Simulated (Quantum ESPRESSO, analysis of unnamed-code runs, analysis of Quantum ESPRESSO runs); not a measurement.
# Local vibrational mode of the U centre (hydride ion on a halide site) in KBr (PBE) (Quantum ESPRESSO), part 2 of 2

How near does this set-up come to the measured local vibrational mode? Subject: U centre (hydride ion on a halide site) in KBr. Set-up: PBE, GBRV 1.5 PBE, 32-site cell, PBE lattice, k: the zone centre alone. The model is a cell of 32 host atoms with 1 Br taken out and 1 H put in. The frequencies come from force constants among the defect atom and its neighbours, with the masses of the isotopes named.

Quantum ESPRESSO 7.5; PBE, GBRV 1.5 PBE, 32-site cell, PBE lattice, k: the zone centre alone.

So far: Set-up; Relaxation, charge 0.

## 3. Atom K6 moved by 0.015 A along x

Force constants come from the forces after small displacements; symmetry gives the rest. One such run is shown.

This step: Quantum ESPRESSO plane-wave DFT, PBE, GBRV 1.5 PBE potentials; single point of a defect supercell.

pw.in

```
&CONTROL
  calculation = 'scf'
  prefix = 'pwscf'
  outdir = './tmp'
  pseudo_dir = './pseudo'
  tprnfor = .true.
  disk_io = 'low'
/
&SYSTEM
  ibrav = 0
  nat = 32
  ntyp = 3
  ecutwfc = 45
  ecutrho = 360
  nbnd = 129
  occupations = 'smearing'
  smearing = 'fd'
  degauss = 0.00073499
/
&ELECTRONS
  conv_thr = 1d-10
  electron_maxstep = 100
  mixing_beta = 0.5
/
ATOMIC_SPECIES
K     39.0983 k_pbe_v1.4.uspp.F.UPF
Br    79.9040 br_pbe_v1.4.uspp.F.UPF
H      1.0080 h_pbe_v1.4.uspp.F.UPF
CELL_PARAMETERS angstrom
  -6.6717878680    6.6717878680    6.6717878680
   6.6717878680   -6.6717878680    6.6717878680
   6.6717878680    6.6717878680   -6.6717878680
ATOMIC_POSITIONS crystal
K      0.0000000000    0.0000000000    0.0000000000
K      0.0000000000    0.2500000000    0.7500000000
[... 3 atom lines left out ...]
K      0.2615510472    0.2626751837    0.5011241365
K      0.2615510472    0.5000000000    0.2615510472
[... 2 atom lines left out ...]
K      0.5000000000    0.2615510472    0.2615510472
[... 1 atom line left out ...]
K      0.5000000000    0.7384489528    0.7384489528
[... 2 atom lines left out ...]
K      0.7384489528    0.5000000000    0.7384489528
K      0.7384489528    0.7384489528    0.5000000000
[... 3 atom lines left out ...]
Br    -0.0030135383    0.7484932309    0.7484932309
[... 1 atom line left out ...]
Br     0.2515067691    0.2515067691    0.0030135383
[... 1 atom line left out ...]
Br     0.2515067691    0.7484932309    0.5000000000
[... 1 atom line left out ...]
Br     0.5000000000    0.2515067691    0.7484932309
H      0.5000000000    0.5000000000    0.5000000000
[... 1 atom line left out ...]
Br     0.7484932309   -0.0030135383    0.7484932309
[... 2 atom lines left out ...]
Br     0.7484932309    0.7484932309   -0.0030135383
K_POINTS gamma
```

Command:

```bash
OMP_NUM_THREADS=1 pw.x -in pw.in > pw.out
```

What it wrote:

```text
[banner, memory and clock lines left out]
          URL

     gamma-point specific algorithms are used
     Message from routine setup:
     using ibrav=0 with symmetry is DISCOURAGED, use correct ibrav instead

     G-vector sticks info

     bravais-lattice index     =            0
     lattice parameter (alat)  =      21.8374  a.u.
     unit-cell volume          =    8016.4720 (a.u.)^3
     number of atoms/cell      =           32
     number of atomic types    =            3
     number of electrons       =       250.00
     number of Kohn-Sham states=          129
     kinetic-energy cutoff     =      45.0000  Ry
     charge density cutoff     =     360.0000  Ry
     scf convergence threshold =      1.0E-10
     mixing beta               =       0.5000
     number of iterations used =            8  plain     mixing
     Exchange-correlation=  SLA  PW   PBX  PBC
                           (   1   4   3   4   0   0   0)

     celldm(1)=  21.837440  celldm(2)=   0.000000  celldm(3)=   0.000000
     celldm(4)=   0.000000  celldm(5)=   0.000000  celldm(6)=   0.000000

     crystal axes: (cart. coord. in units of alat)
               a(1) = (  -0.577350   0.577350   0.577350 )
               a(2) = (   0.577350  -0.577350   0.577350 )
               a(3) = (   0.577350   0.577350  -0.577350 )

     reciprocal axes: (cart. coord. in units 2 pi/alat)
               b(1) = ( -0.000000  0.866025  0.866025 )
               b(2) = (  0.866025 -0.000000  0.866025 )
               b(3) = (  0.866025  0.866025  0.000000 )

     PseudoPot. # 1 for K  read from file:
     k_pbe_v1.4.uspp.F.UPF
     Pseudo is Ultrasoft + core correction, Zval =  9.0
     Generated by new atomic code, or converted to UPF format
     Using radial grid of  841 points,  6 beta functions with:
                l(1) =   0
                l(2) =   0
                l(3) =   1
                l(4) =   1
                l(5) =   2
                l(6) =   2
     Q(r) pseudized with  6 coefficients,  rinner =    1.500   1.500   1.500
                                                       1.500   1.500

     PseudoPot. # 2 for Br read from file:
     br_pbe_v1.4.uspp.F.UPF
     Pseudo is Ultrasoft + core correction, Zval =  7.0
     Generated by new atomic code, or converted to UPF format
     Using radial grid of  879 points,  6 beta functions with:
                l(1) =   0
                l(2) =   0
                l(3) =   1
                l(4) =   1
                l(5) =   2
                l(6) =   2
     Q(r) pseudized with  8 coefficients,  rinner =    1.100   1.100   1.100
                                                       1.100   1.100

     PseudoPot. # 3 for H  read from file:
     h_pbe_v1.4.uspp.F.UPF
     Pseudo is Ultrasoft, Zval =  1.0
     Generated by new atomic code, or converted to UPF format
     Using radial grid of  615 points,  2 beta functions with:
                l(1) =   0
                l(2) =   0
     Q(r) pseudized with  8 coefficients,  rinner =    0.700

     atomic species   valence    mass     pseudopotential
     K                 9.00    39.09830     K ( 1.00)
     Br                7.00    79.90400     Br( 1.00)
     H                 1.00     1.00800     H ( 1.00)

      2 Sym. Ops. (no inversion) found ( 1 have fractional translation)

   Cartesian axes

     site n.     atom                  positions (alat units)
         1        K      tau(   1) = (   0.0000000   0.0000000   0.0000000  )
         2        K      tau(   2) = (   0.5773503   0.2886751  -0.2886751  )
         3        K      tau(   3) = (   0.5773503   0.0000000   0.0000000  )
         4        K      tau(   4) = (   0.5773503  -0.2886751   0.2886751  )
         5        K      tau(   5) = (   0.2886751   0.5773503  -0.2886751  )
         6        K      tau(   6) = (   0.2899732   0.2886751   0.0133380  )
         7        K      tau(   7) = (   0.2886751   0.0133380   0.2886751  )
         8        K      tau(   8) = (   0.2886751  -0.2886751   0.5773503  )
         9        K      tau(   9) = (   0.0000000   0.5773503   0.0000000  )
        10        K      tau(  10) = (   0.0133380   0.2886751   0.2886751  )
        11        K      tau(  11) = (   0.0000000   0.0000000   0.5773503  )
        12        K      tau(  12) = (   0.5640123   0.2886751   0.2886751  )
        13        K      tau(  13) = (  -0.2886751   0.5773503   0.2886751  )
        14        K      tau(  14) = (  -0.2886751   0.2886751   0.5773503  )
        15        K      tau(  15) = (   0.2886751   0.5640123   0.2886751  )
        16        K      tau(  16) = (   0.2886751   0.2886751   0.5640123  )
        17        Br     tau(  17) = (   0.2886751   0.2886751  -0.2886751  )
        18        Br     tau(  18) = (   0.2886751   0.0017399   0.0017399  )
        19        Br     tau(  19) = (   0.2886751  -0.2886751   0.2886751  )
        20        Br     tau(  20) = (   0.8660254  -0.0017399  -0.0017399  )
        21        Br     tau(  21) = (   0.0017399   0.2886751   0.0017399  )
        22        Br     tau(  22) = (   0.0017399   0.0017399   0.2886751  )
        23        Br     tau(  23) = (   0.5756104   0.2886751   0.0017399  )
        24        Br     tau(  24) = (   0.5756104   0.0017399   0.2886751  )
[...]
ethr =  2.17E-05,  avg # of iterations =  4.0

     total energy              =   -1619.61884572 Ry
     estimated scf accuracy    <       0.00343358 Ry

     iteration #  5     ecut=    45.00 Ry     beta= 0.50
     Davidson diagonalization with overlap
     ethr =  1.37E-06,  avg # of iterations =  8.0

     total energy              =   -1619.61697247 Ry
     estimated scf accuracy    <       0.00587179 Ry

     iteration #  6     ecut=    45.00 Ry     beta= 0.50
     Davidson diagonalization with overlap
     ethr =  1.37E-06,  avg # of iterations =  5.0

     total energy              =   -1619.61871704 Ry
     estimated scf accuracy    <       0.00016822 Ry

     iteration #  7     ecut=    45.00 Ry     beta= 0.50
     Davidson diagonalization with overlap
     ethr =  6.73E-08,  avg # of iterations =  5.0

     total energy              =   -1619.61877328 Ry
     estimated scf accuracy    <       0.00019850 Ry

     iteration #  8     ecut=    45.00 Ry     beta= 0.50
     Davidson diagonalization with overlap
     ethr =  6.73E-08,  avg # of iterations =  2.0

     total energy              =   -1619.61876384 Ry
     estimated scf accuracy    <       0.00004170 Ry

     iteration #  9     ecut=    45.00 Ry     beta= 0.50
     Davidson diagonalization with overlap
     ethr =  1.67E-08,  avg # of iterations =  5.0

     total energy              =   -1619.61878622 Ry
     estimated scf accuracy    <       0.00000229 Ry

     iteration # 10     ecut=    45.00 Ry     beta= 0.50
[...]
total energy              =   -1619.61878857 Ry
     estimated scf accuracy    <       0.00000398 Ry

     iteration # 11     ecut=    45.00 Ry     beta= 0.50
[...]
total energy              =   -1619.61878696 Ry
     estimated scf accuracy    <       0.00000257 Ry

     iteration # 12     ecut=    45.00 Ry     beta= 0.50
[...]
total energy              =   -1619.61878778 Ry
     estimated scf accuracy    <       0.00000007 Ry

     iteration # 13     ecut=    45.00 Ry     beta= 0.50
     Davidson diagonalization with overlap
     ethr =  2.66E-11,  avg # of iterations =  9.0

     total energy              =   -1619.61878785 Ry
     estimated scf accuracy    <       0.00000005 Ry

     iteration # 14     ecut=    45.00 Ry     beta= 0.50
     Davidson diagonalization with overlap
     ethr =  2.06E-11,  avg # of iterations =  5.0

     total energy              =   -1619.61878786 Ry
     estimated scf accuracy    <          1.5E-09 Ry

     iteration # 15     ecut=    45.00 Ry     beta= 0.50
     Davidson diagonalization with overlap
     ethr =  5.97E-13,  avg # of iterations = 10.0

     total energy              =   -1619.61878786 Ry
     estimated scf accuracy    <          4.6E-10 Ry

     iteration # 16     ecut=    45.00 Ry     beta= 0.50
     Davidson diagonalization with overlap
     ethr =  1.83E-13,  avg # of iterations =  2.0

     total energy              =   -1619.61878786 Ry
     estimated scf accuracy    <          2.3E-10 Ry

     iteration # 17     ecut=    45.00 Ry     beta= 0.50
     Davidson diagonalization with overlap
     ethr =  1.00E-13,  avg # of iterations =  5.0

     End of self-consistent calculation

          k = 0.0000 0.0000 0.0000 ( 20414 PWs)   bands (ev):

   -27.2378 -27.2353 -27.2346 -27.2346 -27.2333 -27.2320 -27.1828 -27.1827
   -27.1793 -27.1792 -27.1644 -27.1629 -27.1624 -27.1624 -27.1617 -27.1606
   -11.6926 -11.6871 -11.6868 -11.6861 -11.6860 -11.6849 -11.6828 -11.6818
   -11.6773 -11.5655 -11.5323 -11.5323 -11.4909 -11.4908 -11.3856 -10.7559
   -10.7559 -10.7559 -10.7253 -10.7253 -10.7251 -10.7195 -10.7192 -10.7192
   -10.7171 -10.7170 -10.7167 -10.7143 -10.7118 -10.7117 -10.7114 -10.6933
   -10.6932 -10.6925 -10.6920 -10.6920 -10.6832 -10.6822 -10.6817 -10.6673
   -10.6672 -10.6671 -10.6584 -10.6580 -10.6576 -10.6568 -10.6565 -10.6564
   -10.6481 -10.6480 -10.6480 -10.6346 -10.5038 -10.5037 -10.5037 -10.4982
   -10.4976 -10.4973 -10.4968 -10.4965 -10.4956 -10.4683 -10.4683  -0.2504
    -0.1928  -0.1905  -0.1882  -0.1725  -0.1724  -0.1194  -0.1192  -0.1190
    -0.0830  -0.0817  -0.0804  -0.0117  -0.0100  -0.0084   0.2634   0.2805
     0.2806   0.2807   0.2999   0.3000   0.3001   0.3045   0.3046   0.3628
     0.3629   0.3767   0.3788   0.3810   0.3924   0.3932   0.3940   0.4070
     0.4486   0.4489   0.4492   0.4579   0.4587   0.4596   0.4702   0.4704
     0.4705   0.6941   0.6947   0.6954   1.9897   5.1743   6.7214   6.7227
     6.7241

     the Fermi energy is     2.5538 ev

!    total energy              =   -1619.61878786 Ry
     estimated scf accuracy    <          2.0E-11 Ry
     smearing contrib. (-TS)   =       0.00000000 Ry
     internal energy E=F+TS    =   -1619.61878786 Ry

     The total energy is F=E-TS. E is the sum of the following terms:
     one-electron contribution =    -500.01662681 Ry
     hartree contribution      =     318.66838508 Ry
     xc contribution           =    -538.76987997 Ry
     ewald contribution        =    -899.50066617 Ry

     convergence has been achieved in  17 iterations

     Forces acting on atoms (cartesian axes, Ry/au):

     atom    1 type  1   force =     0.00002445    0.00007750    0.00000344
     atom    2 type  1   force =     0.00001979    0.00000000   -0.00007235
     atom    3 type  1   force =     0.00002464   -0.00007815   -0.00000348
     atom    4 type  1   force =     0.00001851   -0.00000000    0.00007131
     atom    5 type  1   force =    -0.00000441   -0.00000002    0.00000005
     atom    6 type  1   force =    -0.00097653   -0.00000000   -0.00021867
     atom    7 type  1   force =    -0.00001572   -0.00021862    0.00000005
     atom    8 type  1   force =     0.00009901    0.00000000   -0.00000051
     atom    9 type  1   force =     0.00002445   -0.00007750    0.00000344
     atom   10 type  1   force =    -0.00018248    0.00000000   -0.00009140
[...]
atom   28 type  2   force =    -0.00002537    0.00002276   -0.00002274
     atom   29 type  2   force =    -0.00002144    0.00000000   -0.00002537
     atom   30 type  2   force =     0.00001471    0.00001156    0.00003329
     atom   31 type  2   force =     0.00002399   -0.00000000   -0.00002028
     atom   32 type  2   force =    -0.00003065   -0.00005722   -0.00003327

     Total force =     0.001230     Total SCF correction =     0.000003
```

The run converged, but on settings that a careful run would not use, so its numbers are not the defect's.

## 4. Local vibrational modes

Analysis of the runs above: force constants by central differences of Quantum ESPRESSO plane-wave DFT, PBE, GBRV 1.5 PBE potentials forces among the atoms nearest to a defect, the others at rest.

The run converged, but on settings that a careful run would not use, so its numbers are not the defect's.

## 5. Outcome

This set-up is not sound: the zone centre alone in a small cell. For the record: Threefold local mode of H-: computed 380 cm⁻¹, measured 444 cm⁻¹; 64 cm⁻¹ (14 %) below the measurement. Threefold local mode of D-: computed 271 cm⁻¹, measured 318 cm⁻¹; 47 cm⁻¹ (15 %) below the measurement.

[Logs are printed without paths, hosts, clocks, repeated set-up lines and the standing remarks that a program may print on its own settings, such as how far it seeks lower states.]

[Hosts, paths, dates, database ids (printed as entryN), source tags and the programs' standing remarks are cut or masked in the printed files.]

[For some hosts the program warned that the k-mesh of the response run may be too coarse for force constants and the static dielectric constant; such warnings are not shown here.]
